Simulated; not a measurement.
# Charge state 0 of V_N in GaN (P6_3mc), part 2 of 2

How does the lattice of GaN (P6_3mc) respond to V_N at charge 0, and which states lie at the filling edge? The model is a cell of 72 host atoms with 1 N taken out.

Plane-wave PAW DFT, r2SCAN and HSE06; relaxation and single points of a defect supercell.

So far. Step 3 (Levels and charges at this geometry): Under r2SCAN at the first k-point of a 2×2×2 shifted mesh, the highest filled state is spin up, spread over 12 of 71 atoms, and the lowest empty one, 0.84 eV above it, is spin down, spread over 13 of 71 atoms.

## Step 4: Relaxing the atoms, HSE06

Level of this step: plane-wave PAW DFT, HSE06; relaxation of all atoms of a supercell.

A change of functional changes the forces, most of all where a carrier localises, so the structure is relaxed again under HSE06.

The sampling is now one point at (¼, ¼, ¼).

File q0_M1.hrelax/input.yaml:

```yaml
crystal:
  checkpoint: "../q0_M1.relax.run"
  host: checkpoint
basis:
  ecutwfc: 420
  xc_grid: 2
hamiltonian:
  xc: hse06
kpoints:
  mp_grid: { grid: [1, 1, 1], shift: [0.25, 0.25, 0.25] }
magnetization:
  spin_polarized: true
  initial_magnetization: 1
  spin_locking: { lock_magnetization: hard }
scf:
  occupations: { method: fixed }
  max_iter: 60
output:
  forces: true
  charged_corrections:
    epsilon: [5.84, 5.84, 6.02]
    static_epsilon: [10.1, 10.1, 11.18]
    defect_position: [0.555556, 0.444444, 0.437946]
relax:
  f_tol: 0.03
  max_steps: 40
  escape_saddle: false
checkpoint:
  write: "../q0_M1.hrelax.run"
  compress: false
  write_wavefunctions: true
  write_every: 100000
```

Command:

```sh
dft run input.yaml --threads 32 --pin off --max-ram 84787MiB --backend cuda --events-out ev --progress --plain --runs-dir out --max-vram 78GiB
```

Numbers of over 12 decimals in the logs are rounded to 6 here.

The log of the run:

```text
[...]
Warning: kpoints.mp_grid.shift: disabling space-group detection — at a shift other than 0 and half a step a hybrid functional's run that is held to the crystal's symmetry can end above its lowest state, and by default nothing tells of it, so the full k-mesh [...]
[...]
exact exchange: scf.exx.singularity resolves to wigner_seitz, which cuts the screened interaction at the faces of the exchange supercell's Wigner-Seitz cell, so that each pair interacts once, at the shortest of its separations (the periodic images that this [...]
[...]
davidson cushion auto → on  (no smearing: the cushion is to keep the highest requested band from converging to the state above it; pin scf.eigensolver.cushion to override)
[...]
Crystal: 71 atoms, lattice volume = 818.710 Å³
Basis set: ecut = 420 eV, 15995 PW (Γ), exchange–correlation on 128×128×144 points (8 copies of the dense FFT grid, shifted against one another)
[...]
Free energy (F): -149676.322923 eV
[...]
Internal energy: -149676.322923 eV  (E = F + TS)
E sigma→0 (E₀):  -149676.322923 eV
Fermi energy:    11.250684 (↑ 11.250684, ↓ 8.877490) eV
[...]
--- Forces (eV/Å), atoms counted from 1 ---
  atom   1  Ga     0.00010193     0.00239701    -0.00382793
  atom   2  Ga     0.00099523    -0.00259318    -0.00457395
  [... 4 atoms left out ...]
  [... 65 more lines of this table ...]
  max |Σ_I F_I| component: 2.16e-3 eV/Å
--- Band table (eV) ---
[...]
guard bands above this table: 36 of the run's 393 bands. The solve was not asked for them (output.publish_guard_bands: true or output.eigenvalues: true publishes all)
--- Relaxed structure (3 steps of the walk, 3 accepted, 0 SCFs on fresh bases) ---
  F+E_penalty+E_count = -149676.32292346 eV   max|allowed force component| = 1.169e-2 eV/Å
  atoms:
    - { symbol: Ga, position: [0.218246, 0.106582, 0.249080] }
    - { symbol: Ga, position: [0.112502, 0.223938, 0.499697] }
    [... 4 atoms left out ...]
  [... 65 more lines of this table ...]
[key lines of the parts left out:]
Magnetization: 1.0000 μB (322.0000 up, 321.0000 down)
```

Wall time 26 s (1 × NVIDIA GB200 with 32 threads of Arm Neoverse V2, shared host); peak memory 2.9 GiB; 2 min of CPU time.

The steps of the relaxation:

| step | energy less that of the first step (eV) | largest force component (eV/Å) |
| --- | --- | --- |
| 1 | 0.0000 | 0.1068 |
| 2 | -0.0015 | 0.0319 |
| 3 | -0.0018 | 0.0117 |

The largest force component ends at 0.0117 eV/Å, within the tolerance of 0.03 eV/Å. The energy fell by 0.00 eV.

Neighbours of the ideal centre at the end:

| atom | distance (Å) |
| --- | --- |
| Ga26 | 1.865 |
| Ga34 | 1.884 |
| Ga33 | 1.893 |
| Ga57 | 1.907 |
| N59 | 3.097 |
| N32 | 3.100 |
| N58 | 3.118 |
| N35 | 3.128 |
| N11 | 3.129 |
| N27 | 3.182 |

## Step 5: Single point

This run also reports how far each state near the gap is spread, and the spin density at the nuclei.

File q0_M1.hyb/input.yaml:

```yaml
crystal:
  checkpoint: "../q0_M1.hrelax.run"
  host: checkpoint
basis:
  ecutwfc: 420
  xc_grid: 2
hamiltonian:
  xc: hse06
kpoints:
  mp_grid: { grid: [1, 1, 1], shift: [0.25, 0.25, 0.25] }
magnetization:
  spin_polarized: true
  initial_magnetization: 1
  spin_locking: { lock_magnetization: hard }
scf:
  occupations: { method: fixed }
  max_iter: 60
output:
  forces: true
  charged_corrections:
    epsilon: [5.84, 5.84, 6.02]
    static_epsilon: [10.1, 10.1, 11.18]
    defect_position: [0.555556, 0.444444, 0.437946]
  eigenvalues: true
  eigenstates: { localisation: true }
  efg: {}
checkpoint:
  read: "../q0_M1.hrelax.run"
  write: "../q0_M1.hyb.run"
  compress: false
  write_wavefunctions: false
  write_every: 100000
```

The log of the run:

```text
[...]
GPU FFT provider: cuFFT
GPU libraries: cuBLAS 13.8.1, cuFFT 12.4.0, cuSOLVER 12.3.2
[...]
Crystal: 71 atoms, lattice volume = 818.710 Å³
Basis set: ecut = 420 eV, 15995 PW (Γ), exchange–correlation on 128×128×144 points (8 copies of the dense FFT grid, shifted against one another)
Bands: 393, of which v1, the nominal top of the filled ones, is band 322 counted from 1 (321 counted from 0)
Symmetry: 1 space group operations
k-points: 1
[...]
GPU buffer pool allocated for 294912 grid points (all kernels)
GPU transforms: local potential and band sums: pruned to the plane-wave sphere, on 64×64×72
[...]
Exchange kernel: α = 0.2500, screened, ω = 0.2079 Å⁻¹, Wigner–Seitz truncation, v(0) = 874.3708 eV·Å³, q-mesh 1×1×1, nearest image of the exchange supercell L = 9.55 Å, pair-density grid 45×45×50, without the augmentation charges, whose exchange is taken in [...]
Frozen-core exchange: fock
[...]
Magnetization: 1.0000 μB (322.0000 up, 321.0000 down)
Absolute magnetization: 1.1484 μB (∫|ρ↑−ρ↓|, with the PAW one-centre terms)
[...]
Per-site moments (μB) at R_I (Å): [(-0.000649618, 0.801330), (-0.000132493, 0.801294), (0.020786, 0.797846), [... 6 left out ...]
Free energy (F): -149676.322923 eV
[...]
Internal energy: -149676.322923 eV  (E = F + TS)
E sigma→0 (E₀):  -149676.322923 eV
Fermi energy:    11.250722 (↑ 11.250722, ↓ 8.877541) eV
[...]
--- Forces (eV/Å), atoms counted from 1 ---
  atom   1  Ga     0.00036220     0.00280491    -0.00357692
  atom   2  Ga     0.00125668    -0.00252647    -0.00467168
  [... 4 atoms left out ...]
  [... 65 more lines of this table ...]
  max |Σ_I F_I| component: 3.03e-5 eV/Å
[...]
--- Band table (eV) ---
[...]
```

The job ended after 16 s (1 × NVIDIA GB200 with 32 threads; peak memory 2.9 GiB).

Under HSE06 at one point at (¼, ¼, ¼), the highest filled state is spin up, spread over 11 of 71 atoms, and the lowest empty one, 1.28 eV above it, is spin down, spread over 13 of 71 atoms.

The largest moments in the atoms' spheres: N28 0.05, Ga57 0.04, N63 0.04, N42 0.03, Ga26 0.03, N66 0.03 μB.

Isotropic hyperfine couplings from the contact spin densities (Fermi contact term with core polarisation, no dipolar part), the largest:

| atom | isotope | distance from the centre (Å) | contact spin density (e/Å³) | A (MHz) |
| --- | --- | --- | --- | --- |
| Ga57 | 69Ga | 1.91 | 7.71 | 1229.4 |
| Ga26 | 69Ga | 1.86 | 5.87 | 935.8 |
| Ga33 | 69Ga | 1.89 | 3.46 | 551.3 |
| Ga34 | 69Ga | 1.88 | 2.23 | 355.4 |
| Ga18 | 69Ga | 4.90 | 1.47 | 233.9 |

## Step 6: Summary of results

| Quantity | Value |
| --- | --- |
| charge | 0 |
| total moment | 1.00 μB, locked in the input |
| energy gained in the first finished relaxation of this state as set up | 1.88 eV, from the randomly displaced start |
| largest displacement from the ideal sites (HSE06) | 0.14 Å, counted against the far atoms |
| atoms nearest to the centre (HSE06) | Ga 1.86, Ga 1.88, Ga 1.89, Ga 1.91, N 3.10, N 3.10, N 3.12, N 3.13, N 3.13 Å |
| highest filled state at the first k-point (r2SCAN, 2×2×2 shifted mesh) | spin up, spread over 12 of 71 atoms |
| lowest empty state at the first k-point (r2SCAN, 2×2×2 shifted mesh) | 0.84 eV above it, spin down, spread over 13 of 71 atoms |
| largest moment in an atom's sphere (r2SCAN, 2×2×2 shifted mesh) | 0.06 μB on N28, 3.3 Å from the centre |
| largest contact hyperfine coupling (r2SCAN, 2×2×2 shifted mesh) | 960 MHz (69Ga, Ga57) |
| highest filled state at the first k-point (HSE06, one point at (¼, ¼, ¼)) | spin up, spread over 11 of 71 atoms |
| lowest empty state at the first k-point (HSE06, one point at (¼, ¼, ¼)) | 1.28 eV above it, spin down, spread over 13 of 71 atoms |
| largest moment in an atom's sphere (HSE06, one point at (¼, ¼, ¼)) | 0.05 μB on N28, 3.3 Å from the centre |
| largest contact hyperfine coupling (HSE06, one point at (¼, ¼, ¼)) | 1229 MHz (69Ga, Ga57) |

In words: At charge 0 the cell relaxes by 1.88 eV from its start (a figure that depends in part on that start) in its first finished relaxation; after the last one (HSE06) atoms stand up to 0.14 Å from the ideal sites; at the first k-point (r2SCAN, 2×2×2 shifted mesh) the highest filled state is spread over 12 of 71 atoms and the lowest empty one lies 0.84 eV above it. The energy fell by 1.885 eV from the randomly displaced start; against the sites as typed, Ga26 ends farthest off, by 0.14 Å, once the mean shift is taken out. Under r2SCAN at a 2×2×2 shifted mesh the largest force component on this structure is 0.14 eV/Å, so it isn't at rest in these settings. Under HSE06, first to last step the energy falls by 0.002 eV; the largest move, 0.010 Å, is that of Ga33. What this leaves open (HSE06 results): one k-point off the zone centre stands for the whole zone.

[Logs are printed without paths, hosts, clocks, repeated set-up lines and the standing remarks that a program may print on its own settings, such as how far it seeks lower states.]

[Hosts, paths, dates, database ids (printed as entryN), source tags and the programs' standing remarks are cut or masked in the printed files.]

[A defect's name tells the site on which it was built; relaxed atoms can leave that site.]

[For some hosts the program warned that the k-mesh of the response run may be too coarse for force constants and the static dielectric constant; such warnings are not shown here.]
